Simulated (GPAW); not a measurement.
The Li K edge of atom 9 in LiTaO3 (R3c), with 3 O at 2.04 Å and 3 O at 2.31 Å (strongly distorted octahedral, site symmetry 3), was computed in 2 ways: full core hole (charged cell) and no core hole. Program and functional: GPAW, LDA, without spin-orbit coupling, Gaussian full width 0.9 eV up to 4 eV, rising linearly to 3.5 eV at 25 eV; cells of 10 atoms.

Each run is counted from its own lowest empty level or Fermi level and scaled to a mean of 1 over its first 20 eV.

```csv
E (eV),run 1,run 2
-2.00,0.00,0.00
-1.25,0.00,0.00
-0.50,0.00,0.01
0.25,0.04,0.11
1.00,0.08,0.21
1.75,0.11,0.29
2.50,0.05,0.23
3.25,0.02,0.96
4.00,0.13,2.24
4.75,0.38,4.35
5.50,0.48,3.47
6.25,0.82,2.48
7.00,1.08,1.77
7.75,1.27,0.93
8.50,2.06,0.72
9.25,2.74,0.63
10.00,2.23,0.47
10.75,1.26,0.68
11.50,1.02,0.86
12.25,1.18,0.85
13.00,1.28,0.79
13.75,1.32,0.73
14.50,1.37,0.68
15.25,1.44,0.63
16.00,1.43,0.56
16.75,1.33,0.48
17.50,1.15,0.41
18.25,0.96,0.36
19.00,0.79,0.35
19.75,0.67,0.36
20.50,0.60,0.38
21.25,0.57,0.40
22.00,0.57,0.40
22.75,0.58,0.39
23.50,0.57,0.38
24.25,0.55,0.37
25.00,0.52,0.36
25.75,0.49,0.36
26.50,0.46,0.37
27.25,0.43,0.38
28.00,0.42,0.39
28.75,0.41,0.40
29.50,0.40,0.41
30.25,0.39,0.41
31.00,0.38,0.42
31.75,0.37,0.44
```

Which run is which?

Run 1: no core hole (area from −2 to 6 eV 1.1, main maxima 1.8 eV (0.11), 9.3 eV (2.75) and 15.6 eV (1.45)). Run 2: full core hole (charged cell) (area from −2 to 6 eV 9.2, main maxima 4.9 eV (4.40) and 11.8 eV (0.87)). With each curve scaled to its own mean, the area from −2 to 6 eV with the hole is 9.2 against 1.1, and the centre of weight from −1 to 20 eV moves by -3.9 eV: the hole pulls the absorber's empty states down.

Wall times of the underlying runs (GPAW, LDA, LiTaO3, 10 atoms, cutoff 500 eV), all on 4 MPI ranks of Intel Xeon Platinum 8488C (Sapphire Rapids), shared host:

| run | k-mesh | spectrum's k-mesh | empty bands | core hole | wall time |
| --- | --- | --- | --- | --- | --- |
| SCF | 6×6×6 | – | – | – | 88 s |
| core-level spectrum | 6×6×6 | 5×5×5 | 76 | – | 2.3 min |
| core-level spectrum | 4×4×4 | 5×5×5 | 76 | FCH | 80 s |

[Banner, clock and machine lines of the logs are left out without a mark of their own.]

[Logs are printed without paths, hosts, clocks, repeated set-up lines and the standing remarks that a program may print on its own settings, such as how far it seeks lower states.]

[Hosts, paths, dates, database ids (printed as entryN), source tags and the programs' standing remarks are cut or masked in the printed files.]

[Lists of maxima count a maximum above −3 eV only where it reaches 4 % of the highest in the window and stands out from its surroundings by 2 % of it (1.5 % where it reaches 55 %); shoulders and weaker maxima are passed over, and of the rest the first, up to two pre-edge ones and the few strongest are named.]
